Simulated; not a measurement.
# TiS2 (P-3m1): phonons and vibrational spectra

Aim: the vibrations of TiS2 (P-3m1), their spectra, and whether the structure is stable.

Method: DFT PBEsol, scalar-relativistic, plane waves, PAW.

The database entry behind the starting cell is an old determination (1949), so it need not match the best structure at ambient conditions.

## 1. Starting point

It takes space group P-3m1 (No. 164, trigonal). The conventional cell has a = 3.412 Å, b = 3.412 Å, c = 5.695 Å, α = 90.00°, β = 90.00°, γ = 120.00°. Nearest to Ti lie 6 S at 2.43 Å. Nearest to S lie 3 Ti at 2.43 Å. Farther neighbours and most contacts between anions are not listed.

## 2. Relaxation

Harmonic phonons are second derivatives at a point where the forces vanish, and they are wanted at zero stress, so atoms and cell are relaxed first.

File input.yaml:

```yaml
crystal:
  lattice:
    - [3.412, 0.0, 0.0]
    - [-1.706, 2.9548786777, 0.0]
    - [0.0, 0.0, 5.695]
  atoms:
    - { symbol: Ti, position: [0.0, 0.0, 0.0] }
    - { symbol: S, position: [0.3333333333, 0.6666666667, 0.25] }
    - { symbol: S, position: [0.6666666667, 0.3333333333, 0.75] }
kpoints:
  mp_grid: { grid: [15, 15, 8] }
hamiltonian:
  xc: pbesol
scf:
  occupations: { method: gaussian, width: 0.1 }
output:
  forces: true
  stress: true
  eigenvalues: true
relax:
  adjacent_minimum: "off"
  f_tol: 0.005
  max_steps: 80
  cell: { stress_tol: 0.05 }
```

The run is started by

```
$ dft run input.yaml --threads 4 --pin off --max-ram 7168MiB --backend cpu --events-out ev --progress --plain --runs-dir out
```

Numbers of over 12 decimals in the logs are rounded to 6 here.

What it wrote:

```text
Engine: dft, aarch64-unknown-linux-gnu
Pseudopotentials: kind: paw
Pseudopotential: Ti, paw, valence charge 12, recommended cutoff 420 eV (normal), Ti.paw
Pseudopotential: S, paw, valence charge 6, recommended cutoff 420 eV (normal), S.paw
Functional definition: PBEsol
  exchange = pbesol_x
  correlation = pbesol_c
Crystal: 3 atoms, lattice volume = 57.417 Å³
Basis set: ecut = 420 eV, 1123 PW (Γ), exchange–correlation on 48×48×80 points (8 copies of the dense FFT grid, shifted against one another)
Bands: 16, of which v1, the nominal top of the filled ones, is band 12 counted from 1 (11 counted from 0)
Symmetry: 12 space group operations
Space group: P-3m1 (ITA 164), of the structure as read, at distance tolerance 3.9e-5 Å
k-points: 192 of 1800
Non-local potential: Ti, projectors of the file, l = 0: 3, l = 1: 2, l = 2: 3, l = 3: 1
Non-local potential: S, projectors of the file, l = 0: 2, l = 1: 2, l = 2: 2
PAW form: soft (Blöchl's): semilocal exchange-correlation on the pseudo side does not see the compensation charge
PAW frozen core: Ti, regenerated for the run's functional, and the local potential with it (the file was generated under x = pbe(κ = 0.804, μ = 0.219515), c = pbe(β = 0.066725))
PAW frozen core: S, regenerated for the run's functional, and the local potential with it (the file was generated under x = pbe(κ = 0.804, μ = 0.219515), c = pbe(β = 0.066725))
PAW one-centre angular grid: Ti, 590 points (default); XC on 64 Gauss nodes
PAW one-centre angular grid: S, 110 points (default); XC on 64 Gauss nodes
Initial density: superposition of atomic densities (neutral atoms: chi_scale 0, normalization atom), corrected by the library's trained network
Initial wavefunctions: pseudopotential atomic-orbital guess
Functional: x = pbesol(κ = 0.804, μ = 0.123457), c = pbesol(β = 0.046)
SCF iter   1: F=—  HF=-4247.725493 eV  |F-HF|=—  |Δ(HF+E_count)|=         —  Δρ=4.58e-3  dr2=1.32e-2  ethr=1.77e-3  ⟨swp⟩=5.0  Hψ=16363  notcnv=0
preconditioner: auto → Kerker (q_TF=auto, 2.359 Å⁻¹)  [metal: Δε(μ)=0.021 eV  Ē_g=6.974 eV  σ=0.100 eV  W_gap=0.12  n_scr=10 (ndim 8)  ℏωp=19.6 eV  f_vac=0.009  D(μ)=0.43/eV (n_scr^D=2)]
SCF iter   2: F=—  HF=-4247.722530 eV  |F-HF|=—  |Δ(HF+E_count)|=   2.96e-3  Δρ=2.49e-3  dr2=4.54e-3  ethr=5.50e-5  ⟨swp⟩=1.7  Hψ=4829  notcnv=0
SCF iter   3: F=—  HF=-4247.721625 eV  |F-HF|=—  |Δ(HF+E_count)|=   9.05e-4  Δρ=4.77e-4  dr2=1.80e-4  ethr=1.89e-5  ⟨swp⟩=2.0  Hψ=4448  notcnv=0
SCF iter   4: F=—  HF=-4247.721654 eV  |F-HF|=—  |Δ(HF+E_count)|=   2.89e-5  Δρ=1.51e-4  dr2=2.44e-5  ethr=7.52e-7  ⟨swp⟩=2.5  Hψ=4609  notcnv=0
SCF iter   5: F=—  HF=-4247.721658 eV  |F-HF|=—  |Δ(HF+E_count)|=   3.68e-6  Δρ=4.21e-5  dr2=3.78e-6  ethr=1.02e-7  ⟨swp⟩=2.0  Hψ=4226  notcnv=0
SCF iter   6: F=—  HF=-4247.721658 eV  |F-HF|=—  |Δ(HF+E_count)|=   4.22e-7  Δρ=1.35e-5  dr2=2.92e-7  ethr=1.58e-8  ⟨swp⟩=2.3  Hψ=4087  notcnv=0
SCF iter   7: F=-4247.721658 eV  HF=-4247.721658 eV  |F-HF|=6.33e-10  |Δ(HF+E_count)|=   1.49e-8  Δρ=3.76e-6  dr2=1.21e-8  ethr=4.17e-10  ⟨swp⟩=4.3  Hψ=10077  notcnv=0
SCF 1 converged in 7 iterations: F = -4247.721658 eV  dr2 = 1.21e-8
  greatest PAW one-centre occupation: 0.999 electrons in one spin orbital (limit 2), on the Ti atom at site 0 (counted from 0), in its partial waves of l = 0
relax step   1: F+E_penalty+E_count = -4247.72165798 eV  Δ(F+E_penalty+E_count) = +0.000e0 eV  max|allowed force component| = 2.873e-1 eV/Å  Δτ_max = 0.0000 Å  P = -3.537 GPa  Ω = 57.417 Å³  (7 SCF iters, dr2 threshold 1.00e-7 eV, accepted)
Crystal: 3 atoms, lattice volume = 54.484 Å³
Basis set: ecut = 420 eV, 1075 PW (Γ), exchange–correlation on 48×48×80 points (8 copies of the dense FFT grid, shifted against one another)
Initial density: handed on by an earlier stage of this run
Initial wavefunctions: those handed on with the density
iter 1 solved again at ethr=7.49e-4 eV; its pass at ethr=3.10e-3 eV (dr2=1.80e-1 eV) is discarded
SCF iter   1: F=—  HF=-4247.769227 eV  |F-HF|=—  |Δ(HF+E_count)|=         —  Δρ=1.01e-2  dr2=1.80e-1  ethr=7.49e-4  ⟨swp⟩=1.0  Hψ=22748  notcnv=0
preconditioner: auto → Kerker (q_TF=auto, 2.380 Å⁻¹)  [metal: Δε(μ)=0.033 eV  Ē_g=7.096 eV  σ=0.100 eV  W_gap=0.18  n_scr=10 (ndim 8)  ℏωp=20.1 eV  f_vac=0.002  D(μ)=0.58/eV (n_scr^D=2)]
SCF iter   2: F=—  HF=-4247.754114 eV  |F-HF|=—  |Δ(HF+E_count)|=   1.51e-2  Δρ=5.19e-3  dr2=5.83e-2  ethr=7.49e-4  ⟨swp⟩=2.0  Hψ=3808  notcnv=0
SCF iter   3: F=—  HF=-4247.745955 eV  |F-HF|=—  |Δ(HF+E_count)|=   8.16e-3  Δρ=8.69e-4  dr2=1.69e-3  ethr=2.43e-4  ⟨swp⟩=2.0  Hψ=3517  notcnv=0
SCF iter   4: F=—  HF=-4247.745684 eV  |F-HF|=—  |Δ(HF+E_count)|=   2.71e-4  Δρ=4.16e-4  dr2=1.39e-4  ethr=7.05e-6  ⟨swp⟩=2.0  Hψ=4098  notcnv=0
SCF iter   5: F=—  HF=-4247.745657 eV  |F-HF|=—  |Δ(HF+E_count)|=   2.69e-5  Δρ=8.14e-5  dr2=5.08e-6  ethr=5.78e-7  ⟨swp⟩=2.1  Hψ=4276  notcnv=0
SCF iter   6: F=—  HF=-4247.745661 eV  |F-HF|=—  |Δ(HF+E_count)|=   4.56e-6  Δρ=2.16e-5  dr2=3.20e-7  ethr=2.12e-8  ⟨swp⟩=2.0  Hψ=4419  notcnv=0
SCF iter   7: F=-4247.745662 eV  HF=-4247.745662 eV  |F-HF|=1.36e-8  |Δ(HF+E_count)|=   3.93e-7  Δρ=5.98e-6  dr2=2.92e-8  ethr=1.25e-9  ⟨swp⟩=4.7  Hψ=11663  notcnv=0
the search or the solves at the SCF's close seem to have found levels that the self-consistency loop had missed (the run counts 2). By its estimate they hold under 1e-12 electrons; where the run keeps them, the occupations were computed again with them
SCF 2 converged in 7 iterations: F = -4247.745662 eV  dr2 = 2.92e-8
relax step   2: F+E_penalty+E_count = -4247.74566185 eV  Δ(F+E_penalty+E_count) = -2.400e-2 eV  max|allowed force component| = 1.236e-1 eV/Å  Δτ_max = 0.0270 Å  P = -0.119 GPa  Ω = 54.484 Å³  energy of the carried Pulay correction = +1.637e-4 eV  (7 SCF iters, dr2 threshold 3.00e-7 eV, accepted)
Crystal: 3 atoms, lattice volume = 55.032 Å³
Basis set: ecut = 420 eV, 1099 PW (Γ), exchange–correlation on 48×48×80 points (8 copies of the dense FFT grid, shifted against one another)
iter 1 solved again at ethr=3.00e-5 eV; its pass at ethr=3.10e-3 eV (dr2=7.19e-3 eV) is discarded
SCF iter   1: F=—  HF=-4247.749081 eV  |F-HF|=—  |Δ(HF+E_count)|=         —  Δρ=2.01e-3  dr2=6.65e-3  ethr=3.00e-5  ⟨swp⟩=2.0  Hψ=20283  notcnv=0
preconditioner: auto → Kerker (q_TF=auto, 2.376 Å⁻¹)  [metal: Δε(μ)=0.022 eV  Ē_g=7.198 eV  σ=0.100 eV  W_gap=0.12  n_scr=10 (ndim 8)  ℏωp=20.0 eV  f_vac=0.004  D(μ)=0.43/eV (n_scr^D=2)]
SCF iter   2: F=—  HF=-4247.748474 eV  |F-HF|=—  |Δ(HF+E_count)|=   6.06e-4  Δρ=1.01e-3  dr2=2.01e-3  ethr=2.77e-5  ⟨swp⟩=1.0  Hψ=3072  notcnv=0
SCF iter   3: F=—  HF=-4247.748167 eV  |F-HF|=—  |Δ(HF+E_count)|=   3.07e-4  Δρ=1.95e-4  dr2=9.33e-5  ethr=8.36e-6  ⟨swp⟩=1.9  Hψ=3634  notcnv=0
SCF iter   4: F=—  HF=-4247.748133 eV  |F-HF|=—  |Δ(HF+E_count)|=   3.48e-5  Δρ=1.00e-4  dr2=7.23e-6  ethr=3.89e-7  ⟨swp⟩=2.2  Hψ=4092  notcnv=0
iter 5 did not close the SCF: its close was put off for the readings that it lacked (scf_convergence_deferred on its scf_iter line)
SCF iter   5: F=-4247.748134 eV  HF=-4247.748133 eV  |F-HF|=1.66e-7  |Δ(HF+E_count)|=   8.31e-7  Δρ=1.78e-5  dr2=1.98e-7  ethr=3.01e-8  ⟨swp⟩=2.5  Hψ=4804  notcnv=0
SCF iter   6: F=-4247.748134 eV  HF=-4247.748134 eV  |F-HF|=1.80e-8  |Δ(HF+E_count)|=   1.84e-7  Δρ=5.16e-6  dr2=2.78e-8  ethr=8.24e-10  ⟨swp⟩=2.5  Hψ=10892  notcnv=0
SCF 3 converged in 6 iterations: F = -4247.748134 eV  dr2 = 2.78e-8
relax step   3: F+E_penalty+E_count = -4247.74813354 eV  Δ(F+E_penalty+E_count) = -2.472e-3 eV  max|allowed force component| = 1.756e-2 eV/Å  Δτ_max = 0.0178 Å  P = +0.030 GPa  Ω = 55.032 Å³  energy of the carried Pulay correction = +1.324e-4 eV  (6 SCF iters, dr2 threshold 3.00e-7 eV, accepted)
[...]
relax step   4: F+E_penalty+E_count = -4247.74822385 eV  Δ(F+E_penalty+E_count) = -9.031e-5 eV  max|allowed force component| = 4.499e-4 eV/Å  Δτ_max = 0.0046 Å  P = -0.018 GPa  Ω = 54.892 Å³  energy of the carried Pulay correction = +1.404e-4 eV  (6 SCF iters, dr2 threshold 1.93e-8 eV, accepted)
Initial wavefunctions: pseudopotential atomic-orbital guess (no wavefunctions were taken with the density)
iter 1 solved again at ethr=1.49e-7 eV; its pass at ethr=3.10e-3 eV (dr2=3.57e-5 eV) is discarded
SCF iter   1: F=—  HF=-4247.748113 eV  |F-HF|=—  |Δ(HF+E_count)|=         —  Δρ=2.37e-5  dr2=3.96e-8  ethr=1.49e-7  ⟨swp⟩=3.0  Hψ=23846  notcnv=0
preconditioner: auto → Kerker (q_TF=auto, 2.377 Å⁻¹)  [metal: Δε(μ)=0.051 eV  Ē_g=7.181 eV  σ=0.100 eV  W_gap=0.27  n_scr=10 (ndim 8)  ℏωp=20.0 eV  f_vac=0.004  D(μ)=0.46/eV (n_scr^D=2)]
SCF iter   2: F=—  HF=-4247.748091 eV  |F-HF|=—  |Δ(HF+E_count)|=   2.15e-5  Δρ=1.26e-5  dr2=1.23e-8  ethr=1.65e-10  ⟨swp⟩=2.5  Hψ=5596  notcnv=0
SCF iter   3: F=—  HF=-4247.748091 eV  |F-HF|=—  |Δ(HF+E_count)|=   2.16e-8  Δρ=6.28e-7  dr2=4.77e-10  ethr=5.11e-11  ⟨swp⟩=2.0  Hψ=5372  notcnv=0
SCF iter   4: F=—  HF=-4247.748091 eV  |F-HF|=—  |Δ(HF+E_count)|=  6.82e-11  Δρ=2.01e-7  dr2=4.72e-11  ethr=1.99e-12  ⟨swp⟩=2.0  Hψ=3624  notcnv=0
iter 5 did not close the SCF: its close was put off for the readings that it lacked (scf_convergence_deferred on its scf_iter line)
SCF iter   5: F=-4247.748091 eV  HF=-4247.748091 eV  |F-HF|=3.64e-12  |Δ(HF+E_count)|=  2.27e-11  Δρ=1.02e-7  dr2=1.14e-11  ethr=1.00e-12  ⟨swp⟩=1.0  Hψ=3072  notcnv=0
iter 6 did not close the SCF: its close was put off for the readings that it lacked (scf_convergence_deferred on its scf_iter line)
SCF iter   6: F=-4247.748091 eV  HF=-4247.748091 eV  |F-HF|=0.00e0  |Δ(HF+E_count)|=  7.28e-12  Δρ=1.89e-8  dr2=3.11e-13  ethr=1.00e-12  ⟨swp⟩=1.0  Hψ=3072  notcnv=0
iter 7 did not close the SCF: its close was put off for the readings that it lacked (scf_convergence_deferred on its scf_iter line)
SCF iter   7: F=-4247.748091 eV  HF=-4247.748091 eV  |F-HF|=1.82e-12  |Δ(HF+E_count)|=    0.00e0  Δρ=6.92e-9  dr2=3.91e-14  ethr=1.00e-12  ⟨swp⟩=1.0  Hψ=3072  notcnv=0
iter 8 did not close the SCF: its close was put off for the readings that it lacked (scf_convergence_deferred on its scf_iter line)
SCF iter   8: F=-4247.748091 eV  HF=-4247.748091 eV  |F-HF|=0.00e0  |Δ(HF+E_count)|=  9.09e-13  Δρ=2.04e-9  dr2=4.00e-15  ethr=1.00e-12  ⟨swp⟩=1.0  Hψ=3072  notcnv=0
SCF iter   9: F=-4247.748091 eV  HF=-4247.748091 eV  |F-HF|=1.82e-12  |Δ(HF+E_count)|=  9.09e-13  Δρ=3.37e-10  dr2=6.80e-17  ethr=1.00e-12  ⟨swp⟩=2.3  Hψ=8491  notcnv=0
SCF 5 converged in 9 iterations: F = -4247.748091 eV  dr2 = 6.80e-17
relax step   5: F+E_penalty+E_count = -4247.74809113 eV  Δ(F+E_penalty+E_count) = +1.327e-4 eV  max|allowed force component| = 4.028e-4 eV/Å  Δτ_max = 0.0000 Å  P = -0.018 GPa  Ω = 54.892 Å³  stress off target by 4.58e-2 GPa  SCF on the basis re-selected at this cell (its energy is not comparable with the rows above)  (9 SCF iters)
basis re-selected at this cell: Δ(F+E_penalty+E_count) = +1.327e-4 eV, ΔP = +0.000 GPa vs the last step (what re-selecting the basis moved, of the pressure what is left beyond the Pulay correction that the steps carried, after the strain that the cell walked since its last selection, with what the two solves' SCF thresholds leave and, on support functions, any second-order correction that the steps lacked; it is no m [...]
SCF converged after 9 iterations
Free energy (F): -4247.748091 eV
Harris-Foulkes:  -4247.748091 eV  (|F-HF|=1.82e-12)
Internal energy: -4247.745811 eV  (E = F + TS)
E sigma→0 (E₀):  -4247.746951 eV
Entropy (-TS):   -0.002280 eV (-0.760 meV/atom)
Fermi energy:    8.291578 eV
--- Per-component energies (eV) ---
  E_band       = -201.454421
  E_kinetic    = 486.161294
  E_local      = -1534.940060  (includes V_loc(G=0)·N_el)
  E_nonlocal   = 64.493610
  E_hartree    = 629.562397
  E_xc         = -290.108481
  E_vxc        = -297.781266  (∫ρ·V_xc dr)
  E_paw        = -2189.639426  (= ΣΔE_a)
  E_vpaw       = -178.512920  (= ΣTr[D̂ρ^β])
  E_aug_tail   = 0.000127  (compensation charges beyond the density's cutoff)
  E_ewald      = -1413.538556
  E_core_change = 0.263283  (= ΣΔE_core)
  E_smearing   = -0.002280  (= −TS)
  E_closure    = 0.000000  (closes the sum)
  Σ components = -4247.748091   (vs F -4247.748091, Δ=0.00e0)
--- Forces (eV/Å), atoms counted from 1 ---
  atom   1  Ti    -0.00000000    -0.00000000     0.00000000
  atom   2  S      0.00000000     0.00000000    -0.00040282
  atom   3  S     -0.00000000    -0.00000000     0.00040282
  max |Σ_I F_I| component: 1.39e-17 eV/Å
--- Stress (GPa, compression-positive) ---
       -0.004041      -0.000000       0.000000
        0.000000      -0.004041      -0.000000
        0.000000      -0.000000      -0.045791
  P = ⅓ Tr σ = -0.0180 GPa (-0.180 kbar)
--- Band table (eV; the first three rows and the last of 192) ---
  k-point 0: bands = [... 8 lower, 5.5534, 8.3253, 8.5253, 8.5253, 8.8543, 8.8543, 9.1775, 11.9369]
  k-point 1: bands = [... 8 lower, 5.5603, 7.8700, 8.4945, 8.4945, 8.8518, 8.8518, 9.4267, 11.9874]
  k-point 2: bands = [... 8 lower, 5.5772, 7.0407, 8.4231, 8.4231, 8.8446, 8.8446, 9.7062, 12.1097]
  k-point 191: bands = [... 8 lower, 4.3740, 5.1156, 6.0591, 6.0591, 9.6233, 9.8521, 9.8521, 12.1985]
--- Relaxed structure (4 steps of the walk, 4 accepted, 1 SCFs on fresh bases) ---
  F+E_penalty+E_count = -4247.74809113 eV   max|allowed force component| = 4.028e-4 eV/Å   (the final SCF, on the basis selected at the relaxed cell)
  cell:  # Å, volume = 54.8918 Å³
    - [3.351452, 0, -1.0180164501886484e-17]
    - [-1.675726, 2.902443, 5.090082250943251e-18]
    - [-1.6991804466109664e-17, 0, 5.643012]
  atoms:
    - { symbol: Ti, position: [0, 0, -2.0306976599084653e-19] }
    - { symbol: S, position: [0.333333, 0.666667, 0.252422] }
    - { symbol: S, position: [0.666667, 0.333333, 0.747578] }
```

Run time: 10 s. Hardware: 4 threads of Arm Neoverse V2, shared host; peak memory 0.48 GiB; 38 s of CPU time.

Step by step:

| step | energy less that of the first step (eV) | largest force component (eV/Å) | pressure (GPa) | volume (Å³) |
| --- | --- | --- | --- | --- |
| 1 | 0.0000 | 0.2873 | -3.54 | 57.42 |
| 2 | -0.0240 | 0.1236 | -0.12 | 54.48 |
| 3 | -0.0265 | 0.0176 | 0.03 | 55.03 |
| 4 | -0.0266 | 0.0004 | -0.02 | 54.89 |
| 5* | -0.0264 | 0.0004 | -0.02 | 54.89 |

Relaxation steps marked * repeat the geometry before them on a plane-wave basis chosen anew for their cell, so energy and pressure can jump there.

Forces are held to the 12 operations that the run works with; a distortion that breaks them can't arise in this run.

```
conventional cell, symmetrised  before  after  change
                         a (Å)   3.412  3.351  -1.8 %
                         b (Å)   3.412  3.351  -1.8 %
                         c (Å)   5.695  5.643  -0.9 %
              volume (Å³/atom)   19.14  18.30  -4.4 %
```

The atoms that moved most (Å, as changes of fractional coordinates times the final cell):

```csv
atom,dx,dy,dz,length
S3,0.000,0.000,-0.014,0.014
S2,0.000,0.000,0.014,0.014
```

Final coordinates:

```xyz
3
Lattice="3.3515 0.0000 0.0000 -1.6757 2.9024 0.0000 0.0000 0.0000 5.6430" Properties=species:S:1:pos:R:3 pbc="T T T"
Ti    0.0000    0.0000    0.0000
S     0.0000    1.9350    1.4244
S     1.6757    0.9675    4.2186
```

This step gave:

| Property | Result |
| --- | --- |
| pressure | -0.01796 GPa |
| volume per atom | 18.30 Å³ |
| gap on the k-mesh | 0 eV |

In this step the volume went from 19.14 to 18.30 Å³/atom.

## 3. Relaxing to small forces for the phonons

Phonons need a cell at rest on their own settings, so the relaxation is repeated with tight tolerances on forces and stress on the k mesh and occupations of the first response run.

input.yaml, the sections that differ from step 2:

```yaml
crystal:
  lattice:
    - [3.3514523421, 0.0, 0.0]
    - [-1.675726171, 2.9024428678, 0.0]
    - [0.0, 0.0, 5.6430120739]
  atoms:
    - { symbol: Ti, position: [0.0, 0.0, 0.0] }
    - { symbol: S, position: [0.3333333333, 0.6666666667, 0.252422411] }
    - { symbol: S, position: [0.6666666667, 0.3333333333, 0.747577589] }
scf:
  occupations: { method: methfessel_paxton, width: 0.15 }
relax:
  adjacent_minimum: "off"
  f_tol: 0.001
  max_steps: 60
  cell: { stress_tol: 0.01 }
# kpoints, hamiltonian, output: as in step 2
```

What it wrote:

```text
[...]
Crystal: 3 atoms, lattice volume = 54.892 Å³
Basis set: ecut = 420 eV, 1099 PW (Γ), exchange–correlation on 48×48×80 points (8 copies of the dense FFT grid, shifted against one another)
Bands: 16, of which v1, the nominal top of the filled ones, is band 12 counted from 1 (11 counted from 0)
Symmetry: 12 space group operations
[...]
k-points: 192 of 1800
[...]
--- Relaxed structure (3 steps of the walk, 3 accepted, 1 SCFs on fresh bases) ---
[...]
cell:  # Å, volume = 54.8452 Å³
    - [3.351858, -2.887100580181103e-11, 0]
    - [-1.675929, 2.902794, 1.042375944700295e-19]
    - [0, 2.026616994512201e-19, 5.636853]
  atoms:
    - { symbol: Ti, position: [0, 0, 0.0] }
    - { symbol: S, position: [0.333333, 0.666667, 0.252612] }
    - { symbol: S, position: [0.666667, 0.333333, 0.747388] }
[key lines of the parts left out:]
SCF converged after 5 iterations
Free energy (F): -4247.746735 eV
Fermi energy:    8.314658 eV
P = ⅓ Tr σ = -0.0002 GPa (-0.002 kbar)
```

The job ended after 7.6 s (4 threads; peak memory 0.47 GiB; 27 s of CPU time).

[end of part 1 of 2]

[Logs are printed without paths, hosts, clocks, repeated set-up lines and the standing remarks that a program may print on its own settings, such as how far it seeks lower states.]

[Hosts, paths, dates, database ids (printed as entryN), source tags and the programs' standing remarks are cut or masked in the printed files.]
